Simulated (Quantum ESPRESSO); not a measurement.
Entries from a set of simulations; values are calculated unless marked as measured.

### CaO (Lime): from the cell to the phonon bands

It takes space group Fm-3m (No. 225, cubic). Conventional cell: a = 4.827 Å, b = 4.827 Å, c = 4.827 Å, α = 90.00°, β = 90.00°, γ = 90.00°. Nearest to Ca lie 6 O at 2.41 Å. O has 6 Ca at 2.41 Å nearest. Farther neighbours and most contacts between anions are not listed.

```xyz
2
Lattice="-2.4133 0.0000 2.4133 0.0000 2.4133 2.4133 -2.4133 2.4133 0.0000" Properties=species:S:1:pos:R:3 pbc="T T T"
Ca    0.0000    0.0000    0.0000
O    -2.4133    2.4133    2.4133
```

```yaml
method: DFT PBE, scalar-relativistic, plane waves, PseudoDojo norm-conserving pseudopotentials
program: Quantum ESPRESSO 7.5
settings_of_one_run: cutoff 92 Ry, 8×8×8 k-mesh, fixed occupations, response threshold 1.00e-18, field response on, 4×4×4 q-mesh
notes: These are harmonic frequencies at zero temperature: anharmonic shifts and linewidths and thermal expansion are left out.
space_group_after_relaxation: Fm-3m
volume_per_atom: 14.1 Å³
gap_on_the_k_mesh: 3.66 eV
highest_optical_zone_centre_mode_no_lo_to_term: 255.4 cm⁻¹
highest_mode_moved_by_the_lo_to_term: 538.6 cm⁻¹
mean_high_frequency_dielectric_constant: 3.77
largest_born_charge_in_size_third_of_the_trace: 2.35 e
mean_static_dielectric_constant: 16.8
q_mesh: 4×4×4
lowest_mode_on_the_q_mesh_acoustic_ones_at_the_zone_centre_apart: 122.6 cm⁻¹
zero_point_energy_per_atom: 51.7 meV
heat_capacity_at_300_k: 21.3 J/(mol atoms K)
vibrational_entropy_at_300_k: 21.2 J/(mol atoms K)
imaginary_modes_on_the_q_mesh: none
```

CaO (Lime) is dynamically stable on the 4×4×4 mesh; its spectrum reaches 539 cm⁻¹. At the PBE level the optical modes of CaO (Lime) at the zone centre (no LO-TO term) lie at 255 cm⁻¹.

Wall times in the study that this comes from, which may hold more runs than are used here (PBE, CaO, 2 atoms), on shared hosts:

| program | run | k-mesh | cutoff | q-mesh | hardware | runs | wall time |
| --- | --- | --- | --- | --- | --- | --- | --- |
| Quantum ESPRESSO's pw.x | SCF | 6×6×6 | 92 Ry | – | 4 MPI ranks of Arm Neoverse V2 | 1 | 2.7 s |
| Quantum ESPRESSO's pw.x | cell relaxation | 8×8×8 | 110 Ry | – | 4 MPI ranks of Arm Neoverse V2 | 1 | 28 s |
| Quantum ESPRESSO's pw.x | SCF | 8×8×8 | 92 Ry | – | 4 MPI ranks of Arm Neoverse V2 | 4 | 5 to 8.7 s each |
| Quantum ESPRESSO's ph.x | phonons by linear response | 8×8×8 | 92 Ry | 4×4×4 | 4 MPI ranks of Arm Neoverse V2 | 1 | 29 min |
| Quantum ESPRESSO's q2r.x | real-space force constants | 8×8×8 | 92 Ry | 4×4×4 | 1 thread of Arm Neoverse V2 | 1 | 0.49 s |
| Quantum ESPRESSO's matdyn.x | phonon dispersion | 8×8×8 | 92 Ry | 4×4×4 | 1 thread of Arm Neoverse V2 | 3 | 0.47 to 0.48 s each |
| Quantum ESPRESSO's matdyn.x | phonon density of states | 8×8×8 | 92 Ry | 4×4×4 | 1 thread of Arm Neoverse V2 | 1 | 4.4 s |
| Quantum ESPRESSO's dynmat.x | zone-centre modes, IR and Raman | 8×8×8 | 92 Ry | – | 1 thread of Arm Neoverse V2 | 3 | 0.45 to 0.46 s each |
| Quantum ESPRESSO's dynmat.x | zone-centre modes, IR and Raman (altered settings) | 8×8×8 | 92 Ry | – | 1 thread of Arm Neoverse V2 | 1 | 0.45 s |
| Quantum ESPRESSO's ph.x | phonons by linear response | 8×8×8 | 92 Ry | – | 4 MPI ranks of Arm Neoverse V2 | 2 | 70 to 74 s each |

Each time is that of one step. Some steps read the files of earlier runs, which need not all be listed here.

[Host names and launcher messages were left out of these logs when they were recorded.]

[Logs are printed without paths, hosts, clocks, repeated set-up lines and the standing remarks that a program may print on its own settings, such as how far it seeks lower states.]

[Hosts, paths, dates, database ids (printed as entryN), source tags and the programs' standing remarks are cut or masked in the printed files.]
